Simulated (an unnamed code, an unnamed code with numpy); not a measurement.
## InP: strain of the first free axis against imposed strain, fitted and tested on a withheld row

The database entry behind the starting cell differs from later determinations by our own check (0.1 to 0.3 % short, probably kX units), so it need not match the best structure at ambient conditions.

System: InP, 1 In and 1 P in the cell. From the study “InP under biaxial strain, [001] free”.

Method: DFT r2SCAN, spin-orbit coupling, plane waves, PAW; PAW set soft_1 (unnamed code). Settings shared by all rows: cutoff 500 eV, 6×6×6 k-mesh. Under compression the gap changes by +16 meV for each per cent of compression (line through 5 points, worst residual 1 meV). Under tension the gap changes by -106 meV for each per cent of tension (line through 5 points, worst residual 3 meV). Semilocal functionals usually give gaps that are too small, and light masses that are too light along with them.

In-plane strain imposed, axis [001] free.

The table, with one value held back:

```
imposed strain  strain of the first free axis
         -0.02                        0.02143
        -0.015                        0.01635
         -0.01                        0.01090
        -0.005                        0.00545
             0                        0.00000
         0.005                       -0.00545
          0.01                       -0.01090
         0.015                              ?
          0.02                       -0.02207
```

Q: Fit the rows given and predict the strain of the first free axis at imposed strain = 0.015.

**Law.** Within linear elasticity a free axis answers in proportion to the imposed strain x; a constant takes up the residual stress of the start and a quadratic term the anharmonic part. In symbols, η = c0 + c1 x + c2 x².

**Fit.** Least squares on 8 rows gives c0 = 5.0084e-5, c1 = -1.09 and c2 = -0.816246.

```
imposed strain  computed        fit  computed − fit
         -0.02   0.02143   0.021524       -0.000094
        -0.015   0.01635   0.016216        0.000134
         -0.01   0.01090   0.010868        0.000032
        -0.005   0.00545   0.005480       -0.000030
             0   0.00000   0.000050       -0.000050
         0.005  -0.00545  -0.005420       -0.000030
          0.01  -0.01090  -0.010932        0.000032
          0.02  -0.02207  -0.022076        0.000006
```

The ratio is c1 = -1.09, which is −2C12/C11.

**Prediction.** At imposed strain = 0.015 the law predicts -0.016484. The computed value is -0.01635, 0.000134 above the prediction (0.8 % of it). The row lies between fitted rows, so this is an interpolation. The miss is 2.1 times the rms residual of the fit, 0.000064.

Measured cost of this study's runs, whether or not they are used above (unnamed code, r2SCAN, spin-orbit, InP, 2 atoms, k-mesh 6×6×6, cutoff 500 eV), all on 4 threads of Arm Neoverse V2, shared host:

| run | dense mesh | runs | wall time |
| --- | --- | --- | --- |
| SCF | – | 14 | 3.3 to 5.4 s each |
| cell relaxation | – | 2 | 9.4 to 13 s each |
| SCF, dense-mesh levels and bands, from a saved state | 12×12×12 | 9 | 14 to 28 s each |
| SCF and states at listed k-points, from a saved state | – | 9 | 16 to 21 s each |

Each time is that of one step. Some steps read the files of earlier runs, which need not all be listed here.

[Launcher and loader lines and one remark on files are left out of these logs.]

[Logs are printed without paths, hosts, clocks, repeated set-up lines and the standing remarks that a program may print on its own settings, such as how far it seeks lower states.]

[Hosts, paths, dates, database ids (printed as entryN), source tags and the programs' standing remarks are cut or masked in the printed files.]
